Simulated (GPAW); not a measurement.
# GeS (Pnma): the S K absorption edge

How does the S K edge of GeS (Pnma) move when the bonds are compressed or stretched?

Calculated with GPAW 26.7.0; X-ray absorption from dipole matrix elements to empty bands, plane-wave PAW PBE.

## 1. Set-up

The structure is orthorhombic, space group Pnma (No. 62). Conventional cell: a = 10.481 Å, b = 3.646 Å, c = 4.299 Å, α = 90.00°, β = 90.00°, γ = 90.00°. Nearest to Ge lie 3 S at 2.44 to 2.45 Å. Nearest to S lie 3 Ge at 2.44 to 2.45 Å. Farther neighbours and most contacts between anions are not listed.

Structure file:

```xyz
8
Lattice="10.4810 0.0000 0.0000 0.0000 3.6460 0.0000 0.0000 0.0000 4.2990" Properties=species:S:1:pos:R:3 pbc="T T T"
Ge    9.2013    2.7345    3.7500
Ge    6.5202    0.9115    1.6005
Ge    3.9608    2.7345    2.6985
Ge    1.2797    0.9115    0.5490
S     1.5774    2.7345    2.1396
S     3.6631    0.9115    4.2891
S     6.8179    2.7345    0.0099
S     8.9036    0.9115    2.1594
```

## 2. Ground state of the crystal

The ground state comes first: it tells whether the system has a gap, which decides how the excited electron is treated.

Input file scf.py:

```python
import numpy as np
from ase import Atoms
from ase.parallel import parprint, paropen
from gpaw import GPAW, PW, FermiDirac, Mixer, MixerDif, setup_paths
from gpaw.test import gen
setup_paths.insert(0, '.')
gen('S', name='nch1s', xcname='PBE', corehole=(1, 0, 0), write_xml=True)
from gpaw.mpi import world
world.barrier()

atoms = Atoms('Ge4S4',
    cell=[[10.481, 0, 0],
     [0, 3.646, 0],
     [0, 0, 4.299]],
    scaled_positions=[[0.8779, 0.75, 0.8723],
     [0.6221, 0.25, 0.3723],
     [0.3779, 0.75, 0.6277],
     [0.1221, 0.25, 0.1277],
     [0.1505, 0.75, 0.4977],
     [0.3495, 0.25, 0.9977],
     [0.6505, 0.75, 0.0023],
     [0.8495, 0.25, 0.5023]],
    pbc=True)
atoms.calc = calc = GPAW(legacy_gpaw=True, mode=PW(430, force_complex_dtype=True), xc='PBE', setups={4: 'nch1s'},
    kpts={'size': (3, 7, 6), 'gamma': True}, occupations=FermiDirac(0.05),
    charge=0, mixer=Mixer(0.1, 5, 50), maxiter=150,
    convergence={'density': 0.0001, 'eigenstates': 1e-6}, txt='scf.txt')
energy = atoms.get_potential_energy() + calc.get_reference_energy()
ef = calc.get_fermi_level()
out = dict(energy=energy, fermi=ef, forces=atoms.get_forces().tolist())
parprint(f'all-electron energy {energy:.4f} eV, Fermi level {ef:.4f} eV')
ev = np.array([[calc.get_eigenvalues(k, s) for k in range(len(calc.get_ibz_k_points()))] for s in range(calc.get_number_of_spins())])
out['homo'], out['lumo'], out['counts'] = ev[ev < ef].max(), ev[ev > ef].min(), sorted(set((ev < ef).sum((0, 2)).tolist()))
out['filled'] = (ev[:, 0] < ef).sum(1).tolist()
import json
with paropen('out.json', 'w') as f:
    json.dump(out, f)
```

Command:

```bash
> OMP_NUM_THREADS=1 mpirun -n 4 gpaw python scf.py
```

Numbers of over 12 decimals in the logs are rounded to 6 here.

Log:

```text
Input parameters:
  convergence: {density: 0.0001,
                eigenstates: 1e-06}
  kpts: {gamma: True,
         size: (3, 7, 6)}
  maxiter: 150
  mixer: {backend: pulay,
          beta: 0.1,
          method: separate,
          nmaxold: 5,
          weight: 50}
  mode: {ecut: 430.0,
         force_complex_dtype: True,
         name: pw}
  occupations: {fixmagmom: False,
                name: fermi-dirac,
                width: 0.05}
  setups: {4: nch1s}
  xc: PBE

Initialize ...

[... PAW data sets ...]

Reference energy: -271821.031302  # eV

Spin-paired calculation

[... convergence settings ...]
Symmetries present (total): 1
  [... symmetry matrices ...]

126 k-points: 3 x 7 x 6 Monkhorst-Pack grid + [0.000000,0.000000,1/12]
64 k-points in the irreducible part of the Brillouin zone
       k-points in crystal coordinates                weights
   0:     0.00000000    0.00000000    0.00000000          1/126
   1:     0.00000000    0.00000000    0.16666667          2/126
   2:     0.00000000    0.00000000    0.33333333          2/126
   3:     0.00000000    0.00000000    0.50000000          1/126
   4:     0.00000000    0.14285714   -0.33333333          2/126
   5:     0.00000000    0.14285714   -0.16666667          2/126
   6:     0.00000000    0.14285714    0.00000000          2/126
   7:     0.00000000    0.14285714    0.16666667          2/126
   8:     0.00000000    0.14285714    0.33333333          2/126
   9:     0.00000000    0.14285714    0.50000000          2/126
          ...
  63:     0.33333333    0.42857143    0.50000000          2/126

Wave functions: Plane wave expansion
  Cutoff energy: 430.000 eV
  Number of coefficients (min, max): 3303, 3357
  Pulay-stress correction: 0.000000 eV/Ang^3 (de/decut=0.000000)
  Using FFTW library
  Wavefunction extrapolation:
    Improved wavefunction reuse through dual PAW basis

Occupation numbers: Fermi-Dirac:
  width: 0.0500  # eV

Eigensolver
   Davidson(niter=2)

Densities:
  Coarse grid: 54*18*21 grid
  Fine grid: 108*36*42 grid
  Total Charge: 0.000000

Density mixing:
  Method: separate
  Backend: pulay
  Linear mixing parameter: 0.1
  old densities: 5
  Width of damping distribution: 1.1
  Damping of long wavelength oscillations: 50

[... Hamiltonian set-up ...]
Number of atoms: 8
Number of atomic orbitals: 32
Number of bands in calculation: 28
Number of valence electrons: 40
Bands to converge: occupied

... initialized

Initializing position-dependent things.

Density initialized from atomic densities
Creating initial wave functions:
  28 bands from LCAO basis set

Positions:
   0 Ge     9.201270    2.734500    3.750018    ( 0.0000,  0.0000,  0.0000)
   1 Ge     6.520230    0.911500    1.600518    ( 0.0000,  0.0000,  0.0000)
   2 Ge     3.960770    2.734500    2.698482    ( 0.0000,  0.0000,  0.0000)
   3 Ge     1.279730    0.911500    0.548982    ( 0.0000,  0.0000,  0.0000)
   4 S      1.577390    2.734500    2.139612    ( 0.0000,  0.0000,  0.0000)
   5 S      3.663109    0.911500    4.289112    ( 0.0000,  0.0000,  0.0000)
   6 S      6.817890    2.734500    0.009888    ( 0.0000,  0.0000,  0.0000)
   7 S      8.903609    0.911500    2.159388    ( 0.0000,  0.0000,  0.0000)

Unit cell:
           periodic     x           y           z      points  spacing
  1. axis:    yes   10.481000    0.000000    0.000000    54     0.1941
  2. axis:    yes    0.000000    3.646000    0.000000    18     0.2026
  3. axis:    yes    0.000000    0.000000    4.299000    21     0.2047

  Lengths:  10.481000   3.646000   4.299000
  Angles:   90.000000  90.000000  90.000000

Effective grid spacing dv^(1/3) = 0.2004

iter:   1   -37.150824
iter:   2   -36.905812   -1.64  -1.00
iter:   3   -36.534172   -1.77  -1.08
iter:   4   -36.524140   -3.18  -1.38
iter:   5   -36.525993c  -2.68  -1.48
iter:   6   -36.523008c  -3.10  -2.08
iter:   7   -36.515616c  -3.68  -2.13
iter:   8   -36.515918c  -4.34  -2.75
iter:   9   -36.515499c  -4.30  -2.74
iter:  10   -36.515393c  -5.65  -3.07
iter:  11   -36.515392c  -6.60c -3.48
iter:  12   -36.515413c  -5.98  -3.52
iter:  13   -36.515398c  -6.16c -3.52
iter:  14   -36.515398c  -7.79c -4.47c

Converged after 14 iterations.

Dipole moment: (-0.000000, 0.000000, 0.000000) |e|*Ang

Energy contributions relative to reference atoms: (reference = -271821.031302)

Kinetic:        +55.173054
Potential:      -54.533935
External:        +0.000000
XC:             -37.328990
Entropy (-ST):   -0.000001
Local:           +0.174473
SIC:             +0.000000
--------------------------
Free energy:    -36.515398
Extrapolated:   -36.515398

Showing only first 2 kpts
 Kpt  Band  Eigenvalues  Occupancy
  0    18      4.96048    2.00000
  0    19      5.80500    1.99998
  0    20      6.91946    0.00004
  0    21      8.36308    0.00000

  1    18      5.39583    2.00000
  1    19      5.69483    2.00000
  1    20      7.05846    0.00000
  1    21      8.16706    0.00000

Fermi level: 6.38127

Gap: 1.114 eV
Transition (v -> c):
  (s=0, k=0, n=19, [0.00, 0.00, 0.00]) -> (s=0, k=0, n=20, [0.00, 0.00, 0.00])
No difference between direct/indirect transitions

Forces in eV/Ang:
  0 Ge    0.12604    0.00000    0.14075
  1 Ge   -0.12604   -0.00000    0.14074
  2 Ge    0.12604    0.00000   -0.14074
  3 Ge   -0.12604   -0.00000   -0.14075
  4 S    -0.06243    0.00000    0.14204
  5 S     0.06242   -0.00000    0.14204
  6 S    -0.06242    0.00000   -0.14204
  7 S     0.06243    0.00000   -0.14204
Scalar-relativistic atomic PBE calculation for S (Sulfur, Z=16)
Core hole in 1s state (1s occupation: 2.0)
450 radial gridpoints.
|------------------------------------------------|
|------------------------------------------------|
[... the atom generator's iteration count ...]

Energy contributions:
-------------------------
Kinetic:     +400.475044
XC:           -25.464799
Potential:   -774.020431
-------------------------
Total:       -399.010186

state      eigenvalue         ekin         rmax
-----------------------------------------------
1s^2.0 :   -88.400017   122.217219        0.063
2s^2.0 :    -7.779192    18.562705        0.388
2p^6.0 :    -5.751522    17.633089        0.326
3s^2.0 :    -0.634076     2.729428        1.412
3p^4.0 :    -0.257545     1.914451        1.605
-----------------------------------------------
(units: Bohr and Hartree)

Generating PAW setup
Kinetic energy of the core from tauc = 388.45302198035
Cutoffs:
rc(s)=1.840
rc(p)=1.850
rc(d)=1.700
rc(vbar)=1.720
rc(comp)=1.430
rc(nct)=1.850

Kinetic energy of the core states: 387.358382
Charge: 0.0
Core electrons: 10.0
Valence electrons: 6.0
Pseudo-core charge: 0.058697
Shape function alpha=4.890
Pseudo-electron charge 6.443685
state    eigenvalue         norm
--------------------------------
3s(2) :    -0.634076     1.192540
*s    :     0.365924
3p(4) :    -0.257545     0.999977
*p    :     0.742455
*d    :     0.000000
--------------------------------

Diagonalizing with gridspacing h=0.050

state   all-electron     PAW
-------------------------------
3s:      -0.634076    -0.634693
3p:      -0.257545    -0.257957
*d:                    0.042231
*f:                    0.074234
-------------------------------
all-electron energy -271857.5467 eV, Fermi level 6.3813 eV
```

The job ended after 30 s (4 MPI ranks of Arm Neoverse V2, shared host; peak memory 0.23 GiB).

The mesh shows a gap of 1.11 eV, so the hole is first treated in a charged cell, without the excited electron.

## 3. Reference energy of the supercell

The photon energy needs a difference of total energies, so the cell and mesh of the coming hole run are first run without a hole.

scf.py, as its differences from that of step 2:

```diff
@@ -10,17 +10,25 @@
 
-atoms = Atoms('Ge4S4',
-    cell=[[10.481, 0, 0],
-     [0, 3.646, 0],
-     [0, 0, 4.299]],
-    scaled_positions=[[0.8779, 0.75, 0.8723],
-     [0.6221, 0.25, 0.3723],
-     [0.3779, 0.75, 0.6277],
-     [0.1221, 0.25, 0.1277],
-     [0.1505, 0.75, 0.4977],
-     [0.3495, 0.25, 0.9977],
-     [0.6505, 0.75, 0.0023],
-     [0.8495, 0.25, 0.5023]],
+atoms = Atoms('Ge8S8',
+    cell=[[0, 3.646, 4.299],
+     [0, -3.646, 4.299],
+     [10.481, 0, 0]],
+    scaled_positions=[[0.81115, 0.06115, 0.8779],
+     [0.31115, 0.56115, 0.8779],
+     [0.31115, 0.06115, 0.6221],
+     [0.81115, 0.56115, 0.6221],
+     [0.68885, 0.93885, 0.3779],
+     [0.18885, 0.43885, 0.3779],
+     [0.18885, 0.93885, 0.1221],
+     [0.68885, 0.43885, 0.1221],
+     [0.62385, 0.87385, 0.1505],
+     [0.12385, 0.37385, 0.1505],
+     [0.62385, 0.37385, 0.3495],
+     [0.12385, 0.87385, 0.3495],
+     [0.37615, 0.62615, 0.6505],
+     [0.87615, 0.12615, 0.6505],
+     [0.37615, 0.12615, 0.8495],
+     [0.87615, 0.62615, 0.8495]],
     pbc=True)
-atoms.calc = calc = GPAW(legacy_gpaw=True, mode=PW(430, force_complex_dtype=True), xc='PBE', setups={4: 'nch1s'},
-    kpts={'size': (3, 7, 6), 'gamma': True}, occupations=FermiDirac(0.05),
+atoms.calc = calc = GPAW(legacy_gpaw=True, mode=PW(430, force_complex_dtype=True), xc='PBE', setups={8: 'nch1s'},
+    kpts={'size': (3, 3, 2), 'gamma': True}, occupations=FermiDirac(0.02),
     charge=0, mixer=Mixer(0.1, 5, 50), maxiter=150,
```

Log:

```text
Input parameters:
  convergence: {density: 0.0001,
                eigenstates: 1e-06}
  kpts: {gamma: True,
         size: (3, 3, 2)}
  maxiter: 150
  mixer: {backend: pulay,
          beta: 0.1,
          method: separate,
          nmaxold: 5,
          weight: 50}
  mode: {ecut: 430.0,
         force_complex_dtype: True,
         name: pw}
  occupations: {fixmagmom: False,
                name: fermi-dirac,
[...]
3s(2) :    -0.634076     1.192540
*s    :     0.365924
3p(4) :    -0.257545     0.999977
*p    :     0.742455
*d    :     0.000000
--------------------------------

Diagonalizing with gridspacing h=0.050

state   all-electron     PAW
-------------------------------
3s:      -0.634076    -0.634693
3p:      -0.257545    -0.257957
*d:                    0.042231
*f:                    0.074234
-------------------------------
all-electron energy -543714.9734 eV, Fermi level 6.2625 eV
[key lines of the parts left out:]
Converged after 14 iterations.
Dipole moment: (0.000000, -0.000000, 0.000000) |e|*Ang
Free energy:    -72.911052
Fermi level: 6.26251
```

It took 23 s on 4 MPI ranks; peak memory 0.24 GiB.

Reference energy: -543714.973 eV with the cores included.

(Part 1 of 3 ends here.)

[Banner, clock and machine lines of the logs are left out without a mark of their own.]

[Logs are printed without paths, hosts, clocks, repeated set-up lines and the standing remarks that a program may print on its own settings, such as how far it seeks lower states.]

[Hosts, paths, dates, database ids (printed as entryN), source tags and the programs' standing remarks are cut or masked in the printed files.]

[Lists of maxima count a maximum above −3 eV only where it reaches 4 % of the highest in the window and stands out from its surroundings by 2 % of it (1.5 % where it reaches 55 %); shoulders and weaker maxima are passed over, and of the rest the first, up to two pre-edge ones and the few strongest are named.]
